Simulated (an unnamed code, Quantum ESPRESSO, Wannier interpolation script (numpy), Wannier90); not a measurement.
# Fe4N: Hall response at cheaper and tighter settings, part 2 of 3

Aim: repeat the whole chain for Fe4N with tighter settings, and see what each step buys.

unnamed code; PBE, plane waves, spinors with spin–orbit coupling; Wannier interpolation.

So far. Step 5 (SCF on spinors, the unnamed code): The run ends ferromagnetic, in the typed pattern. Step 5 (SCF on spinors, the unnamed code): Against the run before, the free energy moves by -781 meV an atom.

### Step 7. Interpolation on dense meshes

Level of this step: Wannier interpolation of PBE plane-wave DFT on spinors with spin-orbit coupling, norm-conserving fully relativistic potentials; rigid bands, intrinsic parts; majority spin along the axis (Wannier interpolation script (numpy)).

The script again builds its own model from the overlaps and sums it.

berry.in

```
seed = w
model = projections
fermi_energy = 19.10382
temperature = 300
threads = 16
electrons = 37
moments = -0.000 0.000 2.081  -0.000 0.000 2.081  0.000 -0.000 2.081  0.000 0.000 2.829  0.000 0.000 0.855
meshes = 28 28 28  56 56 56  84 84 84
reduce_mesh = true
outer_window = 0.55 66.88
frozen_window = 0.55 22.10
subspace_iterations = 15
spread_steps = 150
start = atomic
l_leaves_out = 5 6 7 8  # p shells of the metals
broadening = 0.2
plane = -0.5 -0.5 -0.0  1 0 0  0 1 0
plane_points = 61
node_window = 0.2
node_mesh = 10
tight_binding_limit = true
bands_file = bands.tsv
path = 0 0 0  0 0.5 0  0.5 0.5 0  0 0 0  0.5 0.5 0.5  0 0.5 0
check_window = 1.5
```

Command:

```sh
python berry.py berry.in
```

Numbers of over 12 decimals in the logs are rounded to 6 here.

The log of the run:

```text
Wannier interpolation of Berry-phase quantities

 bands 178, functions 80, k-points 64 (4 4 4), neighbours 6
 states in the outer window: 139 to 145; frozen: 48 to 51
 subspace: Omega_I = 43.2820 A^2 after 15 iterations; least singular value of the projections 6.94e-02; spread descent 44 steps; share on the trial orbitals 0.9899
 total spread 70.9601 A^2
   n      centre (A)                     spread (A^2)
   1    0.0000    1.8368    1.8368     1.3751
   2    0.0000    1.8368    1.8368     1.4023
   3    1.8368    1.8368    0.0000     1.3568
   4    1.8368    1.8368    0.0000     1.3786
   5    1.8368    0.0000    1.8368     1.3751
   6    1.8368    0.0000    1.8368     1.4023
[...]
sums are averaged over 16 operations of the point group (8 with time reversal)
 Fermi level of the model for 37 electrons at 300 K: 19.1172 eV (+13 meV from the typed one)

 bands on the path within 1.5 eV of the Fermi level: miss against the run's own, r.m.s. 4.6 meV, largest 54 meV (2375 levels)
 model ready after 64 s

 anomalous Hall conductivity at the Fermi level (S/cm)
   mesh            T = 0: yz          zx          xy    |  T: yz          zx          xy       seconds   points summed
   28   28   28          0.0         0.0     -1390.7  |         0.0         0.0     -1177.2      35.0     21952
   56   56   56          0.0         0.0     -1483.3  |         0.0         0.0     -1412.5      30.7     18432
   84   84   84          0.0         0.0     -1371.4  |         0.0         0.0     -1349.3      75.3     46464
 mesh 28 28 28: spin Hall z:xy x:yz y:zx      -2.5     -86.8     -85.6; orbital    2338.7    2368.0    2377.0; Nernst   0.000   0.000  -2.578
 mesh 56 56 56: spin Hall z:xy x:yz y:zx      -0.8     -59.6     -93.7; orbital    2343.0    2364.2    2389.8; Nernst   0.000   0.000   1.886
 mesh 84 84 84: spin Hall z:xy x:yz y:zx      -3.8     -68.3     -97.0; orbital    2329.7    2345.2    2377.9; Nernst   0.000   0.000  -1.598
 without the off-diagonal position elements, mesh 56 56 56, at T:         0.0         0.0     -1412.4
 largest part removed by the averaging on the shifted mesh 28 28 28 (noise of model and mesh): ahc 37, shc 14, ohc 62

 at the Fermi level, T = 300 K: states below 37.000, density of states 6.843 /eV a cell
 anomalous Nernst conductivity yz zx xy (A/(m K)):     0.000     0.000    -1.598
 plasma energies xx yy zz (eV):    4.157    4.157    4.159
 spin moment of the model (muB):    0.000    0.000    9.355
 orbital moment about the atoms (muB):   0.0000   0.0000   0.2667
 spin Hall conductivity ((hbar/e) S/cm); rows current, columns field
   x         0.0        0.0        0.0
             0.0        0.0      -68.3
             0.0       97.0        0.0
   y         0.0        0.0       68.3
             0.0        0.0        0.0
           -97.0        0.0        0.0
   z         0.0       -3.8        0.0
             3.8        0.0        0.0
             0.0        0.0        0.0
 orbital (atom-centred) Hall conductivity ((hbar/e) S/cm); rows current, columns field
   x         0.0        0.0        0.0
             0.0        0.0     2345.2
             0.0    -2377.9        0.0
   y         0.0        0.0    -2345.2
             0.0        0.0        0.0
          2377.9        0.0        0.0
   z         0.0     2329.7        0.0
         -2329.7        0.0        0.0
             0.0        0.0        0.0
[...]
curvature map on 61 x 61 points: largest |Omega| x y z (A^2)        0.0        0.0      139.9

 touching points of neighbouring bands within 0.2 eV: 40 found (41 s; the search isn't exhaustive)
    k (fractional)              lower band  E-EF (eV)  Chern number
   0.0000   0.0000   0.0156       38       0.161 line or unresolved
  -0.2840   0.4088  -0.2783       38       0.024       +1
   0.4088  -0.2840  -0.2783       38       0.024       +1
   0.2866   0.2444  -0.0819       38       0.024 line or unresolved
   0.2444   0.2866  -0.0819       38       0.024 line or unresolved
  -0.1903  -0.1903   0.2245       36       0.061 line or unresolved
   0.2262   0.2262   0.2177       36       0.065 line or unresolved
  -0.1903   0.1903   0.2245       36       0.061 line or unresolved
   0.1903  -0.1903   0.2245       36       0.061 line or unresolved
  -0.2866   0.2444  -0.0819       38       0.024 line or unresolved
   0.2444  -0.2866  -0.0819       38       0.024 line or unresolved
  -0.2827  -0.2827   0.4084       38       0.026 line or unresolved
  -0.1707   0.4435  -0.1021       37       0.146 line or unresolved
   0.4435  -0.1707  -0.1021       37       0.146 line or unresolved
  -0.3880  -0.1898   0.0000       38       0.085 line or unresolved
  -0.1898  -0.3880   0.0000       38       0.085 line or unresolved
  -0.2874   0.3477   0.0000       37      -0.030 line or unresolved
   0.3477  -0.2874   0.0000       37      -0.030 line or unresolved
  -0.2737  -0.1584  -0.2056       37       0.058 line or unresolved
  -0.1584  -0.2737  -0.2056       37       0.058 line or unresolved
   0.1553   0.0000  -0.1615       38       0.168 line or unresolved
   0.0000   0.1553  -0.1615       38       0.168 line or unresolved
  -0.3876   0.2201   0.5000       37      -0.145 line or unresolved
   0.2201  -0.3876   0.5000       37      -0.145 line or unresolved
   0.0002  -0.0002   0.2394       38       0.180 line or unresolved
  -0.2909  -0.2883   0.0000       38      -0.005 line or unresolved
  -0.2791  -0.2924  -0.5000       37      -0.104 line or unresolved
   0.1553   0.0000   0.1615       38       0.168 line or unresolved
   0.0000   0.1553   0.1615       38       0.168 line or unresolved
  -0.1754   0.4228   0.5000       37      -0.073 line or unresolved
   0.4228  -0.1755   0.5000       37      -0.073 line or unresolved
   0.5000  -0.1559  -0.1188       37       0.190 line or unresolved
  -0.1559  -0.5000  -0.1188       37       0.190 line or unresolved
  -0.1009   0.2560  -0.2565       38       0.033 line or unresolved
   0.2560  -0.1009  -0.2564       38       0.033 line or unresolved
   0.1538  -0.1538  -0.2715       38       0.067 line or unresolved
  -0.1537   0.1538  -0.2715       38       0.067 line or unresolved
  -0.1009   0.2560   0.2565       38       0.033 line or unresolved
   0.2560  -0.1009   0.2564       38       0.033 line or unresolved
   0.3075   0.0000   0.3824       36      -0.086 line or unresolved

 done after 296 s
```

Wall time 4.9 min (16 threads of Arm Neoverse V2, shared host); peak memory 1.1 GiB; 44 min of CPU time.

The model follows the run's bands within 1.5 eV of the Fermi energy to 4.6 meV r.m.s. and 54 meV at worst, inside the 50 and 400 meV that were set as limits.

On the meshes from coarse to fine the Hall conductivity along the spin axis at 300 K reads -1177, -1412 and -1349 S/cm. The last step changes it by about 5 %.

On the meshes from coarse to fine the spin Hall component z:xy at 300 K reads -2, -1 and -4 (hbar/e) S/cm. The value is small, and the last step changes it by about 3.

### Step 8. Self-consistent run, the unnamed code

The chain is run anew with the cutoff, the self-consistent mesh, the Wannier mesh and the top of the frozen window raised together, so their effects aren't told apart.

Starting order: parallel moments, majority spin along (0.00, 0.00, 1.00).

input.yaml

```yaml
crystal:
  lattice:
    - [3.673673, 0.0, 0.0]
    - [0.0, 3.673673, 0.0]
    - [0.0, 0.0, 3.673673]
  atoms:
    - { symbol: Fe, position: [0.0, 0.5, 0.5], spin: 2.8, spin_axis: [0.0, 0.0, 1.0] }
    - { symbol: Fe, position: [0.5, 0.5, 0.0], spin: 2.8, spin_axis: [0.0, 0.0, 1.0] }
    - { symbol: Fe, position: [0.5, 0.0, 0.5], spin: 2.8, spin_axis: [0.0, 0.0, 1.0] }
    - { symbol: Fe, position: [0.0, 0.0, 0.0], spin: 2.8, spin_axis: [0.0, 0.0, 1.0] }
    - { symbol: "N", position: [0.5, 0.5, 0.5] }
kpoints:
  mp_grid: { grid: [7, 7, 7] }
  band_path:
    path:
      - [0.0, 0.0, 0.0]
      - [0.0, 0.5, 0.0]
      - [0.5, 0.5, 0.0]
      - [0.0, 0.0, 0.0]
      - [0.5, 0.5, 0.5]
      - [0.0, 0.5, 0.0]
    npoints: 15
scf:
  occupations: { method: fermi_dirac, width: 0.05 }
  n_extra_bands: 45
  max_iter: 120
hamiltonian:
  xc: pbe
  pseudopotentials: { kind: nc_fr }
magnetization:
  noncollinear: true
  spin_orbit: true
basis:
  ecutwfc: 1220.0
output:
  write_bands: true
  eigenvalues: true
checkpoint:
  write: ck
```

Command:

```sh
dft run input.yaml --threads 16 --pin off --max-ram 30720MiB --backend cpu --events-out ev --progress --plain --runs-dir out
```

The log of the run:

```text
[...]
Crystal: 5 atoms, lattice volume = 49.579 Å³
Basis set: ecut = 1220 eV, 4801 PW (Γ)
Bands: 114, of which v1, the nominal top of the filled ones, is band 69 counted from 1 (68 counted from 0)
Symmetry: 8 space group operations + 8 with time reversal
[...]
k-points: 40 of 343 (time reversal used)
[...]
k-point 0: bands = [... 65 lower, 18.5073, 18.5103, 18.5301, 18.5607, 19.2273, 19.2297, 20.8602, 20.8686, ... 41 higher]
  k-point 1: bands = [... 65 lower, 18.4000, 18.4940, 18.6115, 18.6626, 19.2403, 19.3299, 20.7683, 20.7685, ... 41 higher]
  k-point 2: bands = [... 65 lower, 18.4292, 18.4885, 18.8722, 18.9260, 19.1578, 19.2443, 20.1065, 20.1512, ... 41 higher]
  k-point 39: bands = [... 65 lower, 18.4083, 18.4268, 18.5531, 18.8520, 18.8617, 19.2187, 19.2237, 20.4561, ... 41 higher]
[key lines of the parts left out:]
SCF converged after 19 iterations
Magnetization: |M| = 8.9663 μB,  M = (+0.0000, +0.0000, +8.9663) μB
Free energy (F): -13923.080775 eV
Fermi energy:    19.106213 eV
```

Run time: 71 s. Hardware: 16 threads; peak memory 5.4 GiB; 17 min of CPU time.

Numbers from this step:

| Item | Value |
| --- | --- |
| Fermi energy | 19.11 eV |
| magnetization | 8.966 μB |

The run ends ferromagnetic, in the typed pattern.

Against the run before, the free energy moves by -140 meV an atom.

### Step 9. The Wannier set

The Wannier step is made anew for this run.

Trial orbitals: Fe 4s, Fe 4p, Fe 3d, N 2s and N 2p (80 spinor functions). The windows are counted from the Fermi energy of the run before: outer to 48.0 eV above it, frozen to 4.0 eV.

input.yaml, the sections that differ from step 8:

```yaml
kpoints:
  mp_grid: { grid: [7, 7, 7] }
checkpoint:
  read: ck
  post_process_only: true
output:
  wannier:
    kmesh: [5, 5, 5]
    projections:
      - { species: Fe, l: s, shell: 4 }
      - { species: Fe, l: p, shell: 4 }
      - { species: Fe, l: d, shell: 3 }
      - { species: "N", l: s, shell: 2 }
      - { species: "N", l: p, shell: 2 }
    seedname: w
    disentanglement:
      window: [0.54, 67.11]
      frozen_window: [0.54, 23.11]
      conv_tol: 1.0e-07
      mix: 1.0
    minimise: true
    conv_tol: 1.0e-05
    max_iter: 1500
    write_tb: true
    ahc: { kmesh: [15, 15, 15], sigma_tolerance_s_per_cm: 50.0 }
# crystal, scf, hamiltonian, magnetization, basis: as in step 8
```

The log of the run:

```text
[...]
Fe: the file doesn't list 4p, so it is added from the neutral free atom
[...]
Crystal: 5 atoms, lattice volume = 49.579 Å³
Basis set: ecut = 1220 eV, 4801 PW (Γ)
Bands: 114, of which v1, the nominal top of the filled ones, is band 69 counted from 1 (68 counted from 0)
Symmetry: 8 space group operations + 8 with time reversal
[...]
k-points: 40 of 343 (time reversal used)
[...]
k-point 0: bands = [... 65 lower, 18.5073, 18.5103, 18.5301, 18.5607, 19.2273, 19.2297, 20.8602, 20.8686, ... 41 higher]
  k-point 1: bands = [... 65 lower, 18.4000, 18.4940, 18.6115, 18.6626, 19.2403, 19.3299, 20.7683, 20.7685, ... 41 higher]
  k-point 2: bands = [... 65 lower, 18.4292, 18.4885, 18.8722, 18.9260, 19.1578, 19.2443, 20.1065, 20.1512, ... 41 higher]
  k-point 39: bands = [... 65 lower, 18.4083, 18.4268, 18.5531, 18.8520, 18.8617, 19.2187, 19.2237, 20.4561, ... 41 higher]
[...]
[key lines of the parts left out:]
Magnetization: |M| = 8.9663 μB,  M = (+0.0000, +0.0000, +8.9663) μB
Free energy (F): -13923.080775 eV
Fermi energy:    19.106213 eV
```

Run time: 4.5 min. Hardware: 16 threads; peak memory 6.5 GiB; 61 min of CPU time.

Numbers from this step:

```
gauge-invariant spread                         : 44.34 Å²
total spread                                   : 56.46 Å²
line searches of the spread                    : 82
subspace iterations                            : 90
mean miss of frozen states between mesh points : 0.001920 eV
```

The run warns that some states missed the solver's threshold; the test on the path below shows whether that reached the model.

(Part 2 of 3 ends here.)

[Logs and program files are shortened in this print: banners, set-up blocks, solver, clock and traceback lines can be left out without a mark of their own.]

[Logs are printed without paths, hosts, clocks, repeated set-up lines and the standing remarks that a program may print on its own settings, such as how far it seeks lower states.]

[Hosts, paths, dates, database ids (printed as entryN), source tags and the programs' standing remarks are cut or masked in the printed files.]

[Where a cell is said to come from a database of computed structures, the database is the Materials Project.]

[Lattice constants of own cells that a recipe calls measured were typed without a cited source.]

[This study's Quantum ESPRESSO runs used version 7.5.]
